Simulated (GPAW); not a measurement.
# BN (P6_3/mmc): one start, several treatments of the self-energy

Wanted: the gap of BN (P6_3/mmc) under several approximations, with cost.

Program: GPAW 26.7.0. Level of theory: PBE and many-body steps on it, plane waves. Results are calculated unless marked as measured.

Report form: the programs' logs are mostly left out.

The database entry behind the starting cell differs from later determinations by our own check (about 0.3 % short, minor phase), so it need not match the best structure at ambient conditions.

## 1. The structure

Symmetry: P6_3/mmc, No. 194, hexagonal system. Conventional cell: a = 2.498 Å, b = 2.498 Å, c = 6.636 Å, α = 90.00°, β = 90.00°, γ = 120.00°. B has 3 N at 1.44 Å nearest. N has 3 B at 1.44 Å nearest. Farther neighbours and most contacts between anions are not listed.

Coordinates:

```
B N
1.0
     2.49824    0.00000    0.00000
    -1.24912    2.16354    0.00000
     0.00000    0.00000    6.63570
B N
2 2
Direct
  0.33333 0.66667 0.25000
  0.66667 0.33333 0.75000
  0.33333 0.66667 0.75000
  0.66667 0.33333 0.25000
```

The cell and positions come from the Crystallography Open Database and are kept as given unless a step says otherwise.

## 2. Empty states on the mesh, 6×6×4 mesh, 159 bands

This step: GPAW 26.7.0; DFT, PBE, plane waves, PAW.

The sums over transitions need many empty states on a uniform mesh; this step solves for them.

Input file run.py:

```python
import json
import numpy as np
from gpaw.mpi import world
from gpaw import GPAW

calc = GPAW('gs.gpw').fixed_density(kpts={'size': (6, 6, 4), 'gamma': True},
    parallel={'domain': 1, 'band': 1},
    txt='nscf.txt')
calc.diagonalize_full_hamiltonian(nbands=159)
calc.write('full.gpw', mode='all')
res = {}
kpts = calc.get_ibz_k_points()
res['kpts'] = kpts
res['eigenvalues'] = [calc.get_eigenvalues(kpt=k) for k in range(len(kpts))]
res['n_electrons'] = calc.get_number_of_electrons()

if world.rank == 0:
    with open('result.json', 'w') as f:
        json.dump(res, f, default=lambda x: x.tolist())
```

On the command line:

```console
$ mpirun -n 4 gpaw python run.py
```

Wall time 18 s (4 MPI ranks of Arm Neoverse V1, shared host); peak memory 1.3 GiB.

This step gave:

* gap: 4.281 eV
* k of the valence top: 0.3333, 0.3333, 0.5
* k of the conduction bottom: 0.5, 0.5, 0
* least direct gap: 4.654 eV
* k points computed: 24
* lowest point of the top converged band, above the valence top: 135.9289 eV

On this mesh the gap is 4.281 eV.

## 3. G0W0, Godby-Needs plasmon pole

Now the one-shot GW correction: screening in the RPA, then the self-energy of the levels asked for.

This step: G0W0 with a vertex from the rALDA kernel on PBE, plane waves, PAW.

Input file run.py:

```python
import json
import numpy as np
from gpaw.mpi import world
from gpaw.response.g0w0 import G0W0

gw = G0W0('full.gpw',
    filename='gw',
    kpts=[0, 16, 21],
    bands=(6, 10),
    ecut=150,
    nbands=149,
    integrate_gamma='WS',
    ppa=True,
    xc='rALDA',
    fxc_mode=None,
    fxc_modes=['GWP', 'GWS', 'GWG'],
    do_GW_too=True)
gw.calculate()
res = {mode: {k: v for k, v in r.items() if k != 'sigma_eskwn'}
       for mode, r in gw.all_results.items()}

if world.rank == 0:
    with open('result.json', 'w') as f:
        json.dump(res, f, default=lambda x: x.tolist())
```

On the command line:

```console
$ mpirun -n 4 gpaw python run.py
```

It took 7.6 min on 4 MPI ranks; peak memory 3 GiB; 30 min of CPU time.

This step gave:

| Quantity | Value |
| --- | --- |
| gap with the vertex in the polarisability | 5.658 eV |
| gap with the vertex in the self-energy | 6.214 eV |
| gap with the vertex in both | 6.033 eV |
| G0W0 gap on the points computed | 5.873 eV |
| least direct G0W0 gap on the computed points | 6.369 eV |
| Z at the valence top | 0.8059 |
| Z at the conduction bottom | 0.8398 |
| starting gap on the mesh | 4.281 eV |
| k of the valence top | 0.3333, 0.3333, 0.5 |
| k of the conduction bottom | 0.5, 0.5, 0 |

The gap on the mesh goes from 4.28 eV to 5.87 eV, a correction of +1.59 eV.

## 4. G0W0 with rALDA vertex

run.py, as its differences from that of step 3:

```diff
@@ -9,4 +9,4 @@
     bands=(6, 10),
-    ecut=150,
-    nbands=149,
+    ecut=90,
+    nbands=69,
     integrate_gamma='WS',
@@ -14,5 +14,3 @@
     xc='rALDA',
-    fxc_mode=None,
-    fxc_modes=['GWP', 'GWS', 'GWG'],
-    do_GW_too=True)
+    fxc_mode='GWG')
 gw.calculate()
```

On the command line:

```console
$ mpirun -n 4 gpaw python run.py
```

Wall time 95 s (4 MPI ranks); peak memory 1.6 GiB; 6.3 min of CPU time.

This step gave:

| Item | Value |
| --- | --- |
| quasiparticle gap on the points computed | 5.909 eV |
| least direct quasiparticle gap on the computed points | 6.407 eV |
| Z at the valence top | 0.8140 |
| Z at the conduction bottom | 0.8499 |
| starting gap on the mesh | 4.281 eV |
| k of the valence top | 0.3333, 0.3333, 0.5 |
| k of the conduction bottom | 0.5, 0.5, 0 |

Against G0W0 in GPAW (6×6×4 mesh, 149 bands, screening to 150 eV, Godby-Needs plasmon pole), the gap moves by +0.036 eV.

## 5. Side by side

Times are wall times on 4 MPI ranks of Arm Neoverse V1, shared host, good to a factor of about two.

```tsv
run	mesh	bands	screening cutoff (eV)	DFT gap (eV)	gap on the mesh (eV)	direct (eV)	time
G0W0, Godby-Needs plasmon pole	6×6×4	149	150	4.281	5.873	6.369	7.6 min
G0W0 with rALDA vertex	6×6×4	69	90	4.281	5.909	6.407	95 s
```

## 6. Results

```yaml
g0w0_godby_needs_plasmon_pole: 5.873 eV
g0w0_with_ralda_vertex: 5.909 eV
known_limits: not at the basis limit; coarse k mesh
```

In words: G0W0 with rALDA vertex: +0.036 eV against G0W0, Godby-Needs plasmon pole, at other bands or cutoff, so not like for like. With the rALDA kernel as a vertex the gap is 5.66 eV (in the polarisability), 6.21 eV (in the self-energy) and 6.03 eV (in both), against 5.87 eV without. Bands and cutoff are finite, so the gap is not at the basis limit. The miss can reach some tenths of an eV and take either sign; the mesh is an error of its own. These stock PAW sets were not made for GW. In the G0W0 runs levels were corrected at 3 k points alone, so a gap called «on the mesh» is the least over those, and an edge elsewhere would be missed. The 6×6×4 mesh is coarse for this cell, which bears on the long-range parts of exchange and screening.

[Paths, hosts, dates, memory and timing lines, banners, echoed tables and standing remarks are left out of the program output.]

[Logs are printed without paths, hosts, clocks, repeated set-up lines and the standing remarks that a program may print on its own settings, such as how far it seeks lower states.]

[Runs of the session that timed out or met a known fault of the program may be left out.]

[Hosts, paths, dates, database ids (printed as entryN), source tags and the programs' standing remarks are cut or masked in the printed files.]
